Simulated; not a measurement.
# Charge state 0 of H_i (antibonding, by C) in SiC (P6_3mc)

One charge state (0) of a hydrogen interstitial in SiC (P6_3mc), run in a cell of 108 host atoms with 1 H put in.

Method: plane-wave PAW DFT, r2SCAN; relaxation and single points of a defect supercell.

## (1) Starting point

The cell holds 109 atoms: 54 Si, 54 C and 1 H. Its edges and angles: a = 9.097 Å, b = 9.097 Å, c = 14.881 Å, α = 90.0°, β = 90.0°, γ = 120.0°. It derives from SiC (space group P6_3mc). Nearest the centre at fractional (0.491, 0.509, 0.566): H109 at 0.00 Å, C59 at 1.08 Å, Si51 at 1.81 Å, Si101 at 1.81 Å, Si53 at 1.81 Å, C57 at 2.24 Å, C71 at 2.24 Å, C23 at 2.24 Å.

The host's dielectric constants go in as inputs: (7.09, 7.09, 7.35) for the electrons alone, (10.43, 10.43, 10.95) with the ions, computed on the host (DFPT, PBEsol, on the r2SCAN cell), and a cell off the functional's own equilibrium shifts the ionic part.

The relaxed host is scaled by −1.5 % along all axes; the dielectric constants are those of the unstrained host.

The cell's shortest repeat is 9.1 Å.

Spin is on, and the cell's moment is fixed at 1 μB.

## (2) Relaxing the atoms, r2SCAN

Random displacements of about 0.05 Å break the site symmetry at the start, so that the relaxation can reach a distorted minimum if there is one. Forces are taken at one point at (¼, ¼, ¼). The electron count is odd, so at least one spin is unpaired; this run locks the moment at 1 μB.

Input file q0_M1.relax/input.yaml:

```yaml
crystal:
  lattice:
    - [9.097455, 0.0, 0.0]
    - [-4.5487275, 7.87862714, 0.0]
    - [0.0, 0.0, 14.88124644]
  atoms:
    - { symbol: Si, position: [0.11111111, 0.22222222, 0.8329854] }
    - { symbol: Si, position: [0.22222222, 0.11111111, 0.3329854] }
    - { symbol: Si, position: [0.22222222, 0.11111111, 0.66650102] }
[... 1 atom line left out ...]
    - { symbol: Si, position: [0.0, 0.0, 0.49972248] }
[... 3 atom lines left out ...]
    - { symbol: C, position: [0.11111111, 0.22222222, 0.70799668] }
[... 1 atom line left out ...]
    - { symbol: C, position: [0.22222222, 0.11111111, 0.54152848] }
[... 2 atom lines left out ...]
    - { symbol: Si, position: [0.22222222, 0.44444444, 0.3329854] }
    - { symbol: Si, position: [0.22222222, 0.44444444, 0.66650102] }
[... 1 atom line left out ...]
    - { symbol: Si, position: [0.0, 0.33333333, 0.49972248] }
[... 3 atom lines left out ...]
    - { symbol: C, position: [0.11111111, 0.55555556, 0.70799668] }
[... 1 atom line left out ...]
    - { symbol: C, position: [0.22222222, 0.44444444, 0.54152848] }
[... 3 atom lines left out ...]
    - { symbol: Si, position: [0.22222222, 0.77777778, 0.66650102] }
[... 1 atom line left out ...]
    - { symbol: Si, position: [0.0, 0.66666667, 0.49972248] }
[... 5 atom lines left out ...]
    - { symbol: C, position: [0.22222222, 0.77777778, 0.54152848] }
[... 1 atom line left out ...]
    - { symbol: Si, position: [0.44444444, 0.22222222, 0.8329854] }
[... 1 atom line left out ...]
    - { symbol: Si, position: [0.55555556, 0.11111111, 0.66650102] }
[... 1 atom line left out ...]
    - { symbol: Si, position: [0.33333333, 0.0, 0.49972248] }
[... 3 atom lines left out ...]
    - { symbol: C, position: [0.44444444, 0.22222222, 0.70799668] }
[... 1 atom line left out ...]
    - { symbol: C, position: [0.55555556, 0.11111111, 0.54152848] }
[... 1 atom line left out ...]
    - { symbol: Si, position: [0.44444444, 0.55555556, 0.8329854] }
    - { symbol: Si, position: [0.55555556, 0.44444444, 0.3329854] }
    - { symbol: Si, position: [0.55555556, 0.44444444, 0.66650102] }
[... 1 atom line left out ...]
    - { symbol: Si, position: [0.33333333, 0.33333333, 0.49972248] }
[... 2 atom lines left out ...]
    - { symbol: C, position: [0.33333333, 0.33333333, 0.37436694] }
    - { symbol: C, position: [0.44444444, 0.55555556, 0.70799668] }
[... 1 atom line left out ...]
    - { symbol: C, position: [0.55555556, 0.44444444, 0.54152848] }
[... 2 atom lines left out ...]
    - { symbol: Si, position: [0.55555556, 0.77777778, 0.3329854] }
    - { symbol: Si, position: [0.55555556, 0.77777778, 0.66650102] }
[... 1 atom line left out ...]
    - { symbol: Si, position: [0.33333333, 0.66666667, 0.49972248] }
[... 2 atom lines left out ...]
    - { symbol: C, position: [0.33333333, 0.66666667, 0.37436694] }
    - { symbol: C, position: [0.44444444, 0.88888889, 0.70799668] }
[... 1 atom line left out ...]
    - { symbol: C, position: [0.55555556, 0.77777778, 0.54152848] }
[... 5 atom lines left out ...]
    - { symbol: Si, position: [0.66666667, 0.0, 0.49972248] }
[... 7 atom lines left out ...]
    - { symbol: Si, position: [0.77777778, 0.55555556, 0.8329854] }
[... 1 atom line left out ...]
    - { symbol: Si, position: [0.88888889, 0.44444444, 0.66650102] }
[... 1 atom line left out ...]
    - { symbol: Si, position: [0.66666667, 0.33333333, 0.49972248] }
[... 2 atom lines left out ...]
    - { symbol: C, position: [0.66666667, 0.33333333, 0.37436694] }
    - { symbol: C, position: [0.77777778, 0.55555556, 0.70799668] }
[... 1 atom line left out ...]
    - { symbol: C, position: [0.88888889, 0.44444444, 0.54152848] }
[... 2 atom lines left out ...]
    - { symbol: Si, position: [0.88888889, 0.77777778, 0.3329854] }
    - { symbol: Si, position: [0.88888889, 0.77777778, 0.66650102] }
[... 1 atom line left out ...]
    - { symbol: Si, position: [0.66666667, 0.66666667, 0.49972248] }
[... 2 atom lines left out ...]
    - { symbol: C, position: [0.66666667, 0.66666667, 0.37436694] }
    - { symbol: C, position: [0.77777778, 0.88888889, 0.70799668] }
[... 1 atom line left out ...]
    - { symbol: C, position: [0.88888889, 0.77777778, 0.54152848] }
[... 1 atom line left out ...]
    - { symbol: H, position: [0.490717, 0.509283, 0.565909] }
  host:
    repeats: [3, 3, 1]
    atoms:
      - { symbol: Si, position: [0.33333333, 0.66666667, 0.8329854] }
      - { symbol: Si, position: [0.66666667, 0.33333333, 0.3329854] }
      # ... 10 more atoms of the perfect host
basis:
  ecutwfc: 500
  xc_grid: 2
hamiltonian:
  xc: r2scan
  pseudopotentials: { kind: paw, paw: { folder: soft_1 } }
kpoints:
  mp_grid: { grid: [1, 1, 1], shift: [0.25, 0.25, 0.25] }
magnetization:
  spin_polarized: true
  initial_magnetization: 1
  spin_locking: { lock_magnetization: hard }
scf:
  occupations: { method: fixed }
  max_iter: 60
output:
  forces: true
  charged_corrections:
    epsilon: [7.09, 7.09, 7.35]
    static_epsilon: [10.43, 10.43, 10.95]
    defect_position: [0.490717, 0.509283, 0.565909]
relax:
  f_tol: 0.02
  max_steps: 80
  random_displacement: { amplitude: 0.05, seed: 5324 }
checkpoint:
  write: "../q0_M1.relax.run"
  compress: false
  write_wavefunctions: true
  write_every: 100000
```

Run with:

```console
$ dft run input.yaml --threads 4 --pin off --max-ram 15073MiB --backend cpu --events-out ev --progress --plain --runs-dir out
```

Numbers of over 12 decimals in the logs are rounded to 6 here.

What it wrote:

```text
[... repeated set-up lines and file paths are left out, and long positions are rounded to six places ...]
Warning: This run holds its total moment fixed (magnetization.spin_locking.lock_magnetization: hard) and mixes its density by anderson or broyden (scf.mixing.algorithm, typed or taken by auto). [...]
Engine: dft, aarch64-unknown-linux-gnu
Pseudopotentials: kind: paw
Pseudopotential: Si, paw, valence charge 4, recommended cutoff 500 eV (meta_gga), soft_1/Si.paw
Pseudopotential: C, paw, valence charge 4, recommended cutoff 500 eV (meta_gga), soft_1/C.paw
Pseudopotential: H, paw, valence charge 1, recommended cutoff 500 eV (meta_gga), soft_1/H.paw
Functional definition: r2SCAN
  parameter k0 = 0.174
  parameter k1 = 0.065
  parameter a1 = 4.9479
  exchange = r2scan_x(k0 = k0, k1 = k1, a1 = a1)
  correlation = r2scan_c
Crystal: 109 atoms, lattice volume = 1066.620 Å³
Basis set: ecut = 500 eV, 27187 PW (Γ), exchange–correlation on 144×144×240 points (8 copies of the dense FFT grid, shifted against one another)
Bands: 326, of which v1, the nominal top of the filled ones, is band 217 counted from 1 (216 counted from 0)
Symmetry: 1 space group operations
k-points: 1
Non-local potential: Si, projectors of the file, l = 0: 2, l = 1: 2, l = 2: 1
Non-local potential: C, projectors of the file, l = 0: 2, l = 1: 2, l = 2: 1
Non-local potential: H, projectors of the file, l = 0: 2, l = 1: 1
PAW form: soft (Blöchl's): semilocal exchange-correlation on the pseudo side does not see the compensation charge
PAW frozen core: Si, regenerated for the run's functional (the file was generated under x = pbe(κ = 0.804, μ = 0.219515), c = pbe(β = 0.066725))
PAW frozen core: C, regenerated for the run's functional (the file was generated under x = pbe(κ = 0.804, μ = 0.219515), c = pbe(β = 0.066725))
PAW one-centre angular grid: Si, 302 points (default); XC on 160 Gauss nodes
PAW one-centre angular grid: C, 302 points (default); XC on 219 of its mesh's 2255 points in the sphere
PAW one-centre angular grid: H, 302 points (default); XC on 160 Gauss nodes
Initial density: superposition of atomic densities (chi_scale 0.1, normalization cell)
Starting moments: Σ|m| = 1 μB on 109 of 109 sites
Initial wavefunctions: pseudopotential atomic-orbital guess
Functional: x = r2scan, c = r2scan; τ floored in thin density (d = 2e-4 eV/Å³)
SCF iter   1: F=—  HF=-48220.664952 eV  |F-HF|=—  |Δ(HF+E_count)|=         —  Δρ=7.67e-2 (↑7.62e-2 ↓7.67e-2)  dr2=3.02e2  dr2_τ=8.27e0  dr2_m=4.38e-3  M=1.000 μB ∫|m|=1.001 μB  β_m=1.20  ethr=3.10e-3  ⟨swp⟩=5.0  Hψ=2226  notcnv=0  defer=210
preconditioner: auto → Resta (q_TF=auto, 2.348 Å⁻¹)  ε∞=3.8  [insulator: Δε(μ)=0.106 eV  Ē_g=14.231 eV  n_scr=244 (ndim 8)  ℏωp=23.7 eV  f_vac=0.000  ε∞_Penn≈3.8]
spin=Collinear: Resta preconditioning applied to the charge; magnetization (m = ρ↑ − ρ↓) channel mixes plain (no charge-response kernel on spin).
SCF iter   2: F=—  HF=-48160.832330 eV  |F-HF|=—  |Δ(HF+E_count)|=    5.98e1  Δρ=4.47e-2 (↑4.46e-2 ↓4.47e-2)  dr2=9.98e1  dr2_τ=4.20e-1  dr2_m=4.20e-4  M=1.000 μB ∫|m|=1.101 μB  β_m=1.20  ethr=3.10e-3  ⟨swp⟩=3.0  Hψ=1115  notcnv=0  defer=214  κ⁻¹=1.0e0(r=1)
SCF iter   3: F=—  HF=-48141.178114 eV  |F-HF|=—  |Δ(HF+E_count)|=    1.97e1  Δρ=1.63e-2 (↑1.63e-2 ↓1.63e-2)  dr2=7.86e0  dr2_τ=3.72e-2  dr2_m=1.73e-4  M=1.000 μB ∫|m|=1.186 μB  β_m=1.20  ethr=3.10e-3  ⟨swp⟩=3.0  Hψ=1002  notcnv=0  defer=214  κ⁻¹=6.3e-2(r=2)
SCF iter   4: F=—  HF=-48141.940239 eV  |F-HF|=—  |Δ(HF+E_count)|=   7.62e-1  Δρ=1.07e-2 (↑1.07e-2 ↓1.07e-2)  dr2=2.71e0  dr2_τ=1.56e-2  dr2_m=4.80e-5  M=1.000 μB ∫|m|=1.171 μB  β_m=1.20  ethr=1.82e-3  ⟨swp⟩=3.0  Hψ=1012  notcnv=0  defer=215  κ⁻¹=3.1e-3(r=3)
SCF iter   5: F=—  HF=-48142.428880 eV  |F-HF|=—  |Δ(HF+E_count)|=   4.89e-1  Δρ=1.23e-3 (↑1.23e-3 ↓1.20e-3)  dr2=5.47e-2  dr2_τ=8.91e-4  dr2_m=1.13e-4  M=1.000 μB ∫|m|=1.142 μB  β_m=1.20  ethr=6.25e-4  ⟨swp⟩=3.0  Hψ=880  notcnv=0  defer=214  κ⁻¹=7.2e-5(r=4)
SCF iter   6: F=—  HF=-48142.429489 eV  |F-HF|=—  |Δ(HF+E_count)|=   6.09e-4  Δρ=6.76e-4 (↑6.50e-4 ↓6.76e-4)  dr2=1.39e-2  dr2_τ=1.05e-4  dr2_m=3.57e-5  M=1.000 μB ∫|m|=1.149 μB  β_m=1.20  ethr=1.26e-5  ⟨swp⟩=3.0  Hψ=883  notcnv=0  defer=215  κ⁻¹=4.3e-5(r=5)
SCF iter   7: F=—  HF=-48142.431176 eV  |F-HF|=—  |Δ(HF+E_count)|=   1.69e-3  Δρ=4.29e-4 (↑4.28e-4 ↓4.29e-4)  dr2=4.44e-3  dr2_τ=2.77e-5  dr2_m=3.08e-6  M=1.000 μB ∫|m|=1.149 μB  β_m=1.20  ethr=3.20e-6  ⟨swp⟩=3.0  Hψ=880  notcnv=0  defer=215  κ⁻¹=7.7e-6(r=6)
SCF iter   8: F=—  HF=-48142.432223 eV  |F-HF|=—  |Δ(HF+E_count)|=   1.05e-3  Δρ=1.45e-4 (↑1.35e-4 ↓1.45e-4)  dr2=5.87e-4  dr2_τ=3.27e-6  dr2_m=7.92e-6  M=1.000 μB ∫|m|=1.147 μB  β_m=1.20  ethr=1.03e-6  ⟨swp⟩=3.0  Hψ=1089  notcnv=0  defer=215  κ⁻¹=1.5e-6(r=7)
SCF iter   9: F=—  HF=-48142.432482 eV  |F-HF|=—  |Δ(HF+E_count)|=   2.59e-4  Δρ=5.03e-5 (↑5.03e-5 ↓4.94e-5)  dr2=9.73e-5  dr2_τ=6.38e-7  dr2_m=6.14e-7  M=1.000 μB ∫|m|=1.147 μB  β_m=1.20  ethr=1.35e-7  ⟨swp⟩=2.5  Hψ=822  notcnv=0  defer=215  κ⁻¹=5.4e-7(r=8)
SCF iter  10: F=—  HF=-48142.432495 eV  |F-HF|=—  |Δ(HF+E_count)|=   1.25e-5  Δρ=1.84e-5 (↑1.84e-5 ↓1.83e-5)  dr2=1.03e-5  dr2_τ=5.81e-8  dr2_m=1.55e-7  M=1.000 μB ∫|m|=1.147 μB  β_m=1.20  ethr=2.25e-8  ⟨swp⟩=2.5  Hψ=876  notcnv=0  defer=215  κ⁻¹=1.2e-7(r=8)
SCF iter  11: F=-48142.432489 eV  HF=-48142.432491 eV  |F-HF|=2.17e-6  |Δ(HF+E_count)|=   3.38e-6  Δρ=1.14e-5 (↑1.12e-5 ↓1.14e-5)  dr2=3.68e-6  dr2_τ=2.38e-8  dr2_m=2.22e-8  M=1.000 μB ∫|m|=1.147 μB  ethr=2.31e-9  ⟨swp⟩=3.5  Hψ=1527  notcnv=0
SCF 1 converged in 11 iterations: F = -48142.432489 eV  dr2 = 3.68e-6
  greatest PAW one-centre occupation: 0.682 electrons in one spin orbital (limit 2), on the C atom at site 58 (counted from 0), in its partial waves of l = 0
relax step   1: F+E_penalty+E_count = -48142.43248915 eV  Δ(F+E_penalty+E_count) = +0.000e0 eV  max|allowed force component| = 3.295e0 eV/Å  Δτ_max = 0.0000 Å  (11 SCF iters, dr2 threshold 1.00e-5 eV, accepted)
[... the SCF cycles and remarks between the steps are left out from here to the last step ...]
relax step   2: F+E_penalty+E_count = -48145.72498635 eV  Δ(F+E_penalty+E_count) = -3.292e0 eV  max|allowed force component| = 1.416e0 eV/Å  Δτ_max = 0.0671 Å  (7 SCF iters, dr2 threshold 1.00e-4 eV, accepted)
relax step   3: F+E_penalty+E_count = -48146.81230787 eV  Δ(F+E_penalty+E_count) = -1.087e0 eV  max|allowed force component| = 2.517e-1 eV/Å  Δτ_max = 0.0472 Å  (7 SCF iters, dr2 threshold 1.00e-4 eV, accepted)
[...]
relax step  15: F+E_penalty+E_count = -48146.85727617 eV  Δ(F+E_penalty+E_count) = -1.450e-3 eV  max|allowed force component| = 2.682e-2 eV/Å  Δτ_max = 0.0111 Å  (6 SCF iters, dr2 threshold 1.59e-6 eV, accepted)
relax step  16: F+E_penalty+E_count = -48146.85723400 eV  Δ(F+E_penalty+E_count) = +4.217e-5 eV  max|allowed force component| = 3.037e-2 eV/Å  Δτ_max = 0.0211 Å  (7 SCF iters, rejected (line search))
relax step  17: F+E_penalty+E_count = -48146.85727625 eV  Δ(F+E_penalty+E_count) = -7.838e-8 eV  max|allowed force component| = 2.682e-2 eV/Å  Δτ_max = 0.0000 Å  (7 SCF iters, accepted)
relax step  18: F+E_penalty+E_count = -48146.85722820 eV  Δ(F+E_penalty+E_count) = +4.805e-5 eV  max|allowed force component| = 3.015e-2 eV/Å  Δτ_max = 0.0210 Å  (7 SCF iters, rejected (line search))
SCF iter   1: F=—  HF=-48146.857770 eV  |F-HF|=—  |Δ(HF+E_count)|=         —  Δρ=1.28e-4 (↑1.27e-4 ↓1.28e-4)  dr2=4.13e-4  dr2_τ=7.56e-5  dr2_m=1.41e-7  M=1.000 μB ∫|m|=1.160 μB  β_m=1.20  ethr=1.02e-6  ⟨swp⟩=5.0  Hψ=1244  notcnv=0  defer=215
SCF iter   2: F=—  HF=-48146.857829 eV  |F-HF|=—  |Δ(HF+E_count)|=   5.86e-5  Δρ=9.41e-5 (↑9.39e-5 ↓9.41e-5)  dr2=2.22e-4  dr2_τ=1.33e-6  dr2_m=5.60e-9  M=1.000 μB ∫|m|=1.160 μB  β_m=1.20  ethr=9.54e-8  ⟨swp⟩=2.0  Hψ=1069  notcnv=0  defer=215  κ⁻¹=1.0e0(r=1)
SCF iter   3: F=—  HF=-48146.857820 eV  |F-HF|=—  |Δ(HF+E_count)|=   8.72e-6  Δρ=3.82e-5 (↑3.82e-5 ↓3.81e-5)  dr2=3.30e-5  dr2_τ=2.69e-7  dr2_m=3.91e-9  M=1.000 μB ∫|m|=1.160 μB  β_m=1.20  ethr=5.14e-8  ⟨swp⟩=2.5  Hψ=875  notcnv=0  defer=210  κ⁻¹=3.0e-1(r=2)
SCF iter   4: F=—  HF=-48146.857580 eV  |F-HF|=—  |Δ(HF+E_count)|=   2.40e-4  Δρ=1.03e-5 (↑1.03e-5 ↓1.03e-5)  dr2=2.75e-6  dr2_τ=1.34e-8  dr2_m=9.02e-10  M=1.000 μB ∫|m|=1.160 μB  β_m=1.20  ethr=7.63e-9  ⟨swp⟩=2.0  Hψ=872  notcnv=0  defer=210  κ⁻¹=3.6e-3(r=3)
SCF iter   5: F=—  HF=-48146.857581 eV  |F-HF|=—  |Δ(HF+E_count)|=   6.17e-7  Δρ=3.15e-6 (↑3.11e-6 ↓3.15e-6)  dr2=2.40e-7  dr2_τ=2.20e-9  dr2_m=7.70e-10  M=1.000 μB ∫|m|=1.160 μB  β_m=1.20  ethr=6.36e-10  ⟨swp⟩=2.0  Hψ=875  notcnv=0  defer=210  κ⁻¹=3.0e-4(r=4)
SCF iter   6: F=-48146.857581 eV  HF=-48146.857581 eV  |F-HF|=2.73e-8  |Δ(HF+E_count)|=   7.23e-8  Δρ=1.53e-6 (↑1.51e-6 ↓1.53e-6)  dr2=5.72e-8  dr2_τ=5.91e-10  dr2_m=1.37e-10  M=1.000 μB ∫|m|=1.160 μB  ethr=2.31e-11  ⟨swp⟩=3.5  Hψ=1527  notcnv=0
SCF 19 converged in 6 iterations: F = -48146.857581 eV  dr2 = 5.72e-8
relax step  19: F+E_penalty+E_count = -48146.85758093 eV  Δ(F+E_penalty+E_count) = -3.047e-4 eV  max|allowed force component| = 1.502e-2 eV/Å  Δτ_max = 0.0102 Å  (6 SCF iters, accepted)
NSCF: frozen V_eff on 1 k-points
the band table was solved once a step of the walk had ended and its energy, with any forces and stress, was formed, with the checks that follow a solve (3480 applications of the Hamiltonian). They found nothing against the state; [...]
iter 1 solved again at ethr=1.33e-11 eV; its pass at ethr=3.10e-3 eV (dr2=5.75e-8 eV) is discarded
SCF iter   1: F=—  HF=-48146.857581 eV  |F-HF|=—  |Δ(HF+E_count)|=         —  Δρ=1.53e-6 (↑1.51e-6 ↓1.53e-6)  dr2=5.74e-8  dr2_τ=5.89e-10  dr2_m=1.36e-10  M=1.000 μB ∫|m|=1.160 μB  β_m=1.20  ethr=1.33e-11  ⟨swp⟩=1.0  Hψ=1810  notcnv=0
SCF iter   2: F=-48146.857581 eV  HF=-48146.857581 eV  |F-HF|=1.85e-8  |Δ(HF+E_count)|=   1.52e-8  Δρ=1.13e-6 (↑1.13e-6 ↓1.13e-6)  dr2=3.06e-8  dr2_τ=2.72e-10  dr2_m=4.20e-12  M=1.000 μB ∫|m|=1.160 μB  ethr=1.33e-11  ⟨swp⟩=3.0  Hψ=1202  notcnv=0
SCF 20 converged in 2 iterations: F = -48146.857581 eV  dr2 = 3.06e-8
NSCF: frozen V_eff on 1 k-points
the band table was solved once a step of the walk had ended and its energy, with any forces and stress, was formed, with the checks that follow a solve (2101 applications of the Hamiltonian). They found nothing against the state; [...]
SCF converged after 2 iterations
Stability not checked: this state was not tested for a lower state beside it, because the mixer in use, unlike msr1, does not test its closes by its own steps (another_mixer; see scf.mixing.algorithm and scf.lower_state_search)
Magnetization: 1.0000 μB (217.0000 up, 216.0000 down)
Absolute magnetization: 1.1639 μB (∫|ρ↑−ρ↓|, with the PAW one-centre terms)
Spin contamination: 0.0015 ħ² per cell (⟨S²⟩ above its minimum at these occupations)
Per-site moments (μB) at R_I (Å): [(0.00173822, 0.764890), (0.00141853, 0.763096), (0.00510066, 0.763122), [... 106 left out ...]
Free energy (F): -48146.857581 eV
Harris-Foulkes:  -48146.857581 eV  (|F-HF|=1.85e-8)
Internal energy: -48146.857581 eV  (E = F + TS)
E sigma→0 (E₀):  -48146.857581 eV
Fermi energy:    12.621286 (↑ 12.621286, ↓ 9.714561) eV
--- Per-component energies (eV) ---
  E_band       = 1568.553053
  E_kinetic    = 7367.460067
  E_local      = -4982.831257  (includes V_loc(G=0)·N_el)
  E_nonlocal   = 2407.671000
  E_hartree    = 1718.628639
  E_xc         = -5536.122798
  E_vxc        = -6443.008736  (∫ρ·V_xc dr)
  E_paw        = -33486.189816  (= ΣΔE_a)
  E_vpaw       = -517.392334  (= ΣTr[D̂ρ^β])
  E_aug_tail   = 0.000681  (compensation charges beyond the density's cutoff)
  E_vtau       = 299.396325  (kinetic-family band-sum trace: ∫τ·v_τ [+ j·A + Jᵃ·Aᵃ] dr)
  E_ewald      = -15630.008920
  E_core_change = -5.465177  (= ΣΔE_core)
  E_smearing   = -0.000000  (= −TS)
  E_closure    = -0.000000  (closes the sum)
  Σ components = -48146.857581   (vs F -48146.857581, Δ=0.00e0)
--- Forces (eV/Å), atoms counted from 1 ---
  atom   1  Si    -0.00042648    -0.00069780    -0.00047825
  atom   2  Si     0.00015175    -0.00058610    -0.00038838
  [... 12 atoms left out ...]
  atom  15  Si     0.00397549     0.00148355     0.00074624
  [... 7 atoms left out ...]
  atom  23  C      0.00004167    -0.00038091    -0.00012559
  [... 27 atoms left out ...]
  atom  51  Si    -0.00292168     0.00318431     0.01498604
  [... 1 atom left out ...]
  atom  53  Si     0.00201381     0.00100295    -0.00037390
  [... 3 atoms left out ...]
  atom  57  C     -0.00098907    -0.00042623     0.00004533
  [... 1 atom left out ...]
  atom  59  C     -0.00561083    -0.00044428    -0.00933751
  [... 3 atoms left out ...]
  atom  63  Si     0.00028548     0.00038368     0.00267035
  [... 7 atoms left out ...]
  atom  71  C      0.00155583     0.00159128    -0.00085883
  [... 29 atoms left out ...]
  atom 101  Si    -0.00052318    -0.00206559     0.00160252
  [... 7 atoms left out ...]
  atom 109  H      0.00583610    -0.00547380    -0.00160994
  max |Σ_I F_I| component: 2.68e-3 eV/Å
--- Band table (eV) ---
  k-point 0 ↑: bands = ["-6.4648", "-6.0344", "-5.8432", "-5.6898", [... 318 left out ...] "19.0566", "19.0787", "19.1146", "19.1336"]
  k-point 0 ↓: bands = ["-6.4371", "-6.0214", "-5.8242", "-5.6740", [... 318 left out ...] "19.0758", "19.0951", "19.1382", "19.1545"]
--- Relaxed structure (19 steps of the walk, 16 accepted, 0 SCFs on fresh bases) ---
  F+E_penalty+E_count = -48146.85758093 eV   max|allowed force component| = 1.502e-2 eV/Å
  atoms:
    - { symbol: Si, position: [0.112319, 0.220655, 0.832438] }
    - { symbol: Si, position: [0.220305, 0.111590, 0.331041] }
    [... 12 atoms left out ...]
    - { symbol: Si, position: [0.221693, 0.443056, 0.665919] }
    [... 7 atoms left out ...]
    - { symbol: C, position: [0.221509, 0.444595, 0.540637] }
    [... 27 atoms left out ...]
    - { symbol: Si, position: [0.560907, 0.439140, 0.679010] }
    [... 1 atom left out ...]
    - { symbol: Si, position: [0.323227, 0.328237, 0.494681] }
    [... 3 atoms left out ...]
    - { symbol: C, position: [0.446310, 0.553807, 0.707302] }
    [... 1 atom left out ...]
    - { symbol: C, position: [0.551423, 0.449053, 0.538126] }
    [... 3 atoms left out ...]
    - { symbol: Si, position: [0.557195, 0.778563, 0.665938] }
    [... 7 atoms left out ...]
    - { symbol: C, position: [0.555797, 0.778828, 0.540622] }
    [... 29 atoms left out ...]
    - { symbol: Si, position: [0.672363, 0.677338, 0.494560] }
    [... 7 atoms left out ...]
    - { symbol: H, position: [0.497477, 0.504781, 0.584404] }
```

The job ended after 15 min (4 threads of Arm Neoverse V2, shared host; peak memory 5 GiB).

(Continued in part 2 of 2.)

[Logs are printed without paths, hosts, clocks, repeated set-up lines and the standing remarks that a program may print on its own settings, such as how far it seeks lower states.]

[Hosts, paths, dates, database ids (printed as entryN), source tags and the programs' standing remarks are cut or masked in the printed files.]

[A defect's name tells the site on which it was built; relaxed atoms can leave that site.]

[For some hosts the program warned that the k-mesh of the response run may be too coarse for force constants and the static dielectric constant; such warnings are not shown here.]
